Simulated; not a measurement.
## From PBEsol to G0W0: In2Se3 (layers cut from the bulk crystal)

How far does one-shot GW move the PBEsol gap of In2Se3 (layers cut from the bulk crystal)?

Method: PBEsol, then G0W0 on it, plane waves, PAW.

### Step 1. Starting point

The cell holds 5 atoms: 3 Se and 2 In. Cell: a = 3.901 Å, b = 3.902 Å, c = 36.000 Å, α = 90.0°, β = 90.0°, γ = 120.0°. It derives from In2Se3. Vacuum lies along c.

Structure file:

```cif
data_structure
_symmetry_space_group_name_H-M 'P 1'
_symmetry_Int_Tables_number 1
_cell_length_a 3.9010
_cell_length_b 3.9018
_cell_length_c 36.0000
_cell_angle_alpha 90.000
_cell_angle_beta 90.000
_cell_angle_gamma 120.003
_cell_volume 474.53
loop_
_atom_site_label
_atom_site_type_symbol
_atom_site_fract_x
_atom_site_fract_y
_atom_site_fract_z
_atom_site_occupancy
Se1 Se 0.33573 0.66913 0.41145 1
In2 In 0.66900 0.33575 0.44902 1
Se3 Se 0.00267 0.00266 0.50000 1
In4 In 0.33634 0.66958 0.55098 1
Se5 Se 0.66961 0.33620 0.58855 1
```

The structure was relaxed with PBEsol-D3(BJ). The runs that relaxed it are not among those shown. The Coulomb interaction is cut off across the vacuum.

### Step 2. The PBEsol band structure

Levels along a band path, at the cheap level, show where the edges lie and whether the meshes to come will hold them.

This step: DFT, PBEsol, plane waves, PAW; PAW set soft_1.

input.yaml

```yaml
crystal:
  lattice:
    - [3.9010316537, 0.0005764493, 0.0]
    - [-1.9515920352, 3.3786674895, 0.0]
    - [0.0, 0.0, 36.0]
  atoms:
    - { symbol: Se, position: [0.3357286195, 0.6691266763, 0.4114452661] }
    - { symbol: In, position: [0.6689993375, 0.3357468449, 0.4490245448] }
    - { symbol: Se, position: [0.002670878, 0.002662688, 0.5] }
    - { symbol: In, position: [0.3363424185, 0.6695785311, 0.5509754552] }
    - { symbol: Se, position: [0.6696131365, 0.3361986997, 0.5885547339] }
  periodic: [true, true, false]
kpoints:
  mp_grid: { grid: [6, 6, 1] }
  band_path:
    path:
      - [0, 0, 0]
      - [0.5, 0, 0]
      - [0.3333333333333, 0.3333333333333, 0]
      - [0, 0, 0]
    npoints: 10
hamiltonian:
  xc: pbesol
  pseudopotentials: { kind: paw, paw: { folder: soft_1 }, xc_functional: pbe }
scf:
  occupations: { method: fermi_dirac, width: 0.02 }
  n_extra_bands: 5
output:
  eigenvalues: true
  write_density: true
  write_potential: true
  elf: true
  volumetric_format: npy
```

Launch:

```bash
> dft run input.yaml --threads 4 --pin off --max-ram 17510MiB --backend cpu --events-out ev --progress --plain --runs-dir out
```

Numbers of over 12 decimals in the logs are rounded to 6 here.

What it wrote:

```text
scf.n_extra_bands = 5 over 37 filled bands (N_el = 74.0): the run solves 42 bands
Engine: dft, aarch64-unknown-linux-gnu
Pseudopotentials: kind: paw
Pseudopotential: Se, paw, valence charge 16, recommended cutoff 420 eV (normal), soft_1/Se.paw
Pseudopotential: In, paw, valence charge 13, recommended cutoff 420 eV (normal), soft_1/In.paw
Functional definition: PBEsol
  exchange = pbesol_x
  correlation = pbesol_c
Crystal: 5 atoms, lattice volume = 474.531 Å³
Basis set: ecut = 420 eV, 9401 PW (Γ)
Bands: 42, of which v1, the nominal top of the filled ones, is band 37 counted from 1 (36 counted from 0)
Symmetry: 2 space group operations
Space group: P-1 (ITA 2), of the structure as read, at distance tolerance 7.8e-5 Å
k-points: 20 of 36
Non-local potential: Se, projectors of the file, l = 0: 2, l = 1: 2, l = 2: 3, l = 3: 1
Non-local potential: In, projectors of the file, l = 0: 2, l = 1: 2, l = 2: 2, l = 3: 1
PAW form: soft (Blöchl's): semilocal exchange-correlation on the pseudo side does not see the compensation charge
PAW frozen core: Se, regenerated for the run's functional, and the local potential with it (the file was generated under x = pbe(κ = 0.804, μ = 0.219515), c = pbe(β = 0.066725))
PAW frozen core: In, regenerated for the run's functional, and the local potential with it (the file was generated under x = pbe(κ = 0.804, μ = 0.219515), c = pbe(β = 0.066725))
PAW one-centre angular grid: Se, 590 points (default); XC on 64 Gauss nodes
PAW one-centre angular grid: In, 590 points (default); XC on 64 Gauss nodes
Initial density: superposition of atomic densities (neutral atoms: chi_scale 0, normalization atom)
Initial wavefunctions: pseudopotential atomic-orbital guess
Functional: x = pbesol(κ = 0.804, μ = 0.123457), c = pbesol(β = 0.046)
SCF iter   1: F=—  HF=-27326.604680 eV  |F-HF|=—  |Δ(HF+E_count)|=         —  Δρ=1.64e-2  dr2=2.31e0  ethr=3.10e-3  ⟨swp⟩=15.7  Hψ=4927  notcnv=0
preconditioner: auto → Resta (q_TF=auto, 2.002 Å⁻¹)  ε∞=1.8  [insulator: Δε(μ)=0.913 eV  Ē_g=12.615 eV  σ=0.020 eV  W_gap=1.00  n_scr=76 (ndim 8)  ℏωp=11.3 eV  f_vac=0.722  D(μ)=0.00/eV (n_scr^D=0)  ε∞_Penn≈1.8  vacuum switching on, ρ_ref=1.2e-2 e/Å³]
SCF iter   2: F=—  HF=-27325.980655 eV  |F-HF|=—  |Δ(HF+E_count)|=   6.24e-1  Δρ=7.74e-3  dr2=5.59e-1  ethr=3.10e-3  ⟨swp⟩=4.1  Hψ=1657  notcnv=0  defer=17
SCF iter   3: F=—  HF=-27325.931400 eV  |F-HF|=—  |Δ(HF+E_count)|=   4.93e-2  Δρ=4.73e-3  dr2=2.82e-1  ethr=7.55e-4  ⟨swp⟩=4.8  Hψ=1509  notcnv=0  defer=17
SCF iter   4: F=—  HF=-27325.888601 eV  |F-HF|=—  |Δ(HF+E_count)|=   4.28e-2  Δρ=1.80e-3  dr2=1.12e-2  ethr=3.82e-4  ⟨swp⟩=4.0  Hψ=1420  notcnv=0  defer=17
SCF iter   5: F=—  HF=-27325.889068 eV  |F-HF|=—  |Δ(HF+E_count)|=   4.67e-4  Δρ=4.02e-4  dr2=6.48e-4  ethr=1.51e-5  ⟨swp⟩=3.1  Hψ=1587  notcnv=0  defer=17
SCF iter   6: F=—  HF=-27325.889127 eV  |F-HF|=—  |Δ(HF+E_count)|=   5.89e-5  Δρ=8.90e-5  dr2=3.19e-5  ethr=8.76e-7  ⟨swp⟩=3.0  Hψ=1776  notcnv=0  defer=17
SCF iter   7: F=—  HF=-27325.889247 eV  |F-HF|=—  |Δ(HF+E_count)|=   1.20e-4  Δρ=3.31e-5  dr2=3.43e-6  ethr=4.32e-8  ⟨swp⟩=2.9  Hψ=1856  notcnv=0  defer=17
SCF iter   8: F=—  HF=-27325.889251 eV  |F-HF|=—  |Δ(HF+E_count)|=   3.74e-6  Δρ=6.74e-6  dr2=2.21e-7  ethr=4.63e-9  ⟨swp⟩=3.0  Hψ=1322  notcnv=0  defer=17
SCF iter   9: F=-27325.889251 eV  HF=-27325.889251 eV  |F-HF|=1.04e-8  |Δ(HF+E_count)|=   1.67e-7  Δρ=1.63e-6  dr2=9.65e-9  ethr=1.35e-10  ⟨swp⟩=13.8  Hψ=3099  notcnv=0
SCF 1 converged in 9 iterations: F = -27325.889251 eV  dr2 = 9.65e-9
  greatest PAW one-centre occupation: 1.000 electrons in one spin orbital (limit 2), on the Se atom at site 4 (counted from 0), in its partial waves of l = 2
NSCF: frozen V_eff on 31 k-points
WARN: The output density's exchange-correlation potential varies sharply where the density is thin. Do not read a vacuum level from v_tot or v_xc, or from such a field of the output density. On a cell that repeats whose density bears no net charge and no dipole along the vacuum's axis use v_es (v_loc + v_h of the components); under efield.dipole_correction with no amplitude use v_es + v_field, which holds any externa [...]
SCF converged after 9 iterations
Free energy (F): -27325.889251 eV
Harris-Foulkes:  -27325.889251 eV  (|F-HF|=1.04e-8)
Internal energy: -27325.889242 eV  (E = F + TS)
E sigma→0 (E₀):  -27325.889247 eV
Entropy (-TS):   -0.000008 eV (-0.002 meV/atom)
Fermi energy:    -5.934536 eV
--- Per-component energies (eV) ---
  E_band       = -2243.455409
  E_kinetic    = 772.280867
  E_local      = -244118.552782  (includes V_loc(G=0)·N_el)
  E_nonlocal   = -399.600212
  E_hartree    = 121539.404934
  E_xc         = -536.133555
  E_vxc        = -449.254310  (∫ρ·V_xc dr)
  E_paw        = -14538.329482  (= ΣΔE_a)
  E_vpaw       = -1127.131743  (= ΣTr[D̂ρ^β])
  E_aug_tail   = -0.000827  (compensation charges beyond the density's cutoff)
  E_ewald      = 109951.544651
  E_core_change = 3.497162  (= ΣΔE_core)
  E_smearing   = -0.000008  (= −TS)
  E_closure    = 0.000000  (closes the sum)
  Σ components = -27325.889251   (vs F -27325.889251, Δ=0.00e0)
--- Band table (eV; the first three rows and the last of 20) ---
  k-point 0: bands = [... 33 lower, -6.2442, -6.2427, -6.1480, -6.1459, -4.5460, -3.1543, -2.9137, -0.9584, ... 1 higher]
  k-point 1: bands = [... 33 lower, -7.1821, -6.7285, -6.5624, -6.1314, -3.5502, -3.2559, -1.7885, -0.8953, ... 1 higher]
  k-point 2: bands = [... 33 lower, -7.6378, -7.1251, -6.5690, -6.2877, -5.0879, -2.9874, -2.1169, -0.5445, ... 1 higher]
  k-point 19: bands = [... 33 lower, -8.0957, -7.3697, -6.5054, -6.3819, -5.7537, -3.2904, -2.2591, -0.8009, ... 1 higher]
```

It took 13 s on 4 threads of Arm Neoverse V1, shared host; peak memory 1.1 GiB.

Numbers from this step:

```yaml
filled_bands: 37
gap: 0.3674 eV
valence_top_at: k = (0.100, 0.000, 0.000)
conduction_bottom_at: M
least_direct_gap: 0.6280 eV
cell_height: 36 Å
thickness_between_outer_atoms: 6.376 Å
ionisation_potential_top_face: 6.122 eV
electron_affinity_top_face: 5.755 eV
```

The gap is indirect, with the least direct gap 0.26 eV higher.

The electronic bands at the labelled points (eV, zero at the top of the highest nominally filled band):

| point | band 34 | band 35 | band 36 | band 37 | band 38 | band 39 | band 40 | band 41 |
| --- | --- | --- | --- | --- | --- | --- | --- | --- |
| Γ | -0.12 | -0.12 | -0.03 | -0.02 | 1.58 | 2.97 | 3.21 | 5.16 |
| halfway | -1.41 | -0.74 | -0.52 | -0.08 | 1.81 | 3.18 | 4.24 | 5.79 |
| M | -1.97 | -1.25 | -0.38 | -0.26 | 0.37 | 2.83 | 3.86 | 5.32 |
| halfway | -2.04 | -1.44 | -1.14 | -0.42 | 1.40 | 3.04 | 4.73 | 5.32 |
| K | -2.70 | -1.21 | -1.21 | -0.78 | 2.32 | 2.32 | 4.82 | 6.48 |
| halfway | -1.50 | -1.29 | -0.83 | -0.26 | 2.41 | 3.03 | 4.92 | 5.32 |
| Γ | -0.12 | -0.12 | -0.03 | -0.02 | 1.58 | 2.97 | 3.21 | 5.16 |

Electrostatic potential energy in the ca plane at fractional y = 0.336, with atoms of In and Se within 0.2 Å of it. With pseudopotentials it is smooth inside the atoms' cores, unlike the true potential.

Ten even steps from '0' (-35 eV) to '9' (0 eV), each cell a mean:
```
99999999999999999999887545788999988876678999
99999999999999999999872000478999998743436999
99999999999999999999850000168999998538954899
99999999999999999999850000168999998549954899
99999999999999999999872000378999998744436899
99999999999999999999886435788999988875578999
99999999999999999998888888888888887888899999
99999999999999999998788899988788876788999999
99999999999999999998788999988778876788999999
99999999999999999998888888888888877888899999
```
Columns run along c (16.0 Å, from fractional 0.21 to 0.65 of the cell; values clipped at the 3rd and 97th percentile), rows up along a (3.9 Å). Atoms in or near the plane, at fractional coordinates: In at (0.45, 0.67), Se at (0.59, 0.67).

Valence density in the ca plane at fractional y = 0.336, with atoms of In and Se within 0.2 Å of it. It is the smooth field of the valence electrons, not physical close to the nuclei.

Values in e/Å³, 6 rows by 16 columns, each cell a mean:
```
 0  0  0  0  0  0  0  0  1  1  0  0  0  1  1  0
 0  0  0  0  0  0  0  0  5  3  0  0  0 13  6  0
 0  0  0  0  0  0  0  0  4  2  0  0  0  6  3  0
 0  0  0  0  0  0  0  0  0  0  0  0  0  0  0  0
 0  0  0  0  0  0  0  0  0  0  0  0  0  0  0  0
 0  0  0  0  0  0  0  0  0  0  0  0  0  0  0  0
```
Columns run along c (16.0 Å, from fractional 0.21 to 0.65 of the cell), rows up along a (3.9 Å). Atoms in or near the plane, at fractional coordinates: In at (0.45, 0.67), Se at (0.59, 0.67).

(Part 1 of 2 ends here.)

[Paths, hosts, dates, memory and timing lines, banners, echoed tables and standing remarks are left out of the program output.]

[Logs are printed without paths, hosts, clocks, repeated set-up lines and the standing remarks that a program may print on its own settings, such as how far it seeks lower states.]

[Runs of the session that timed out or met a known fault of the program may be left out.]

[Cells called generated may have been cut or substituted from an entry of the Crystallography Open Database or the Materials Project.]

[Hosts, paths, dates, database ids (printed as entryN), source tags and the programs' standing remarks are cut or masked in the printed files.]
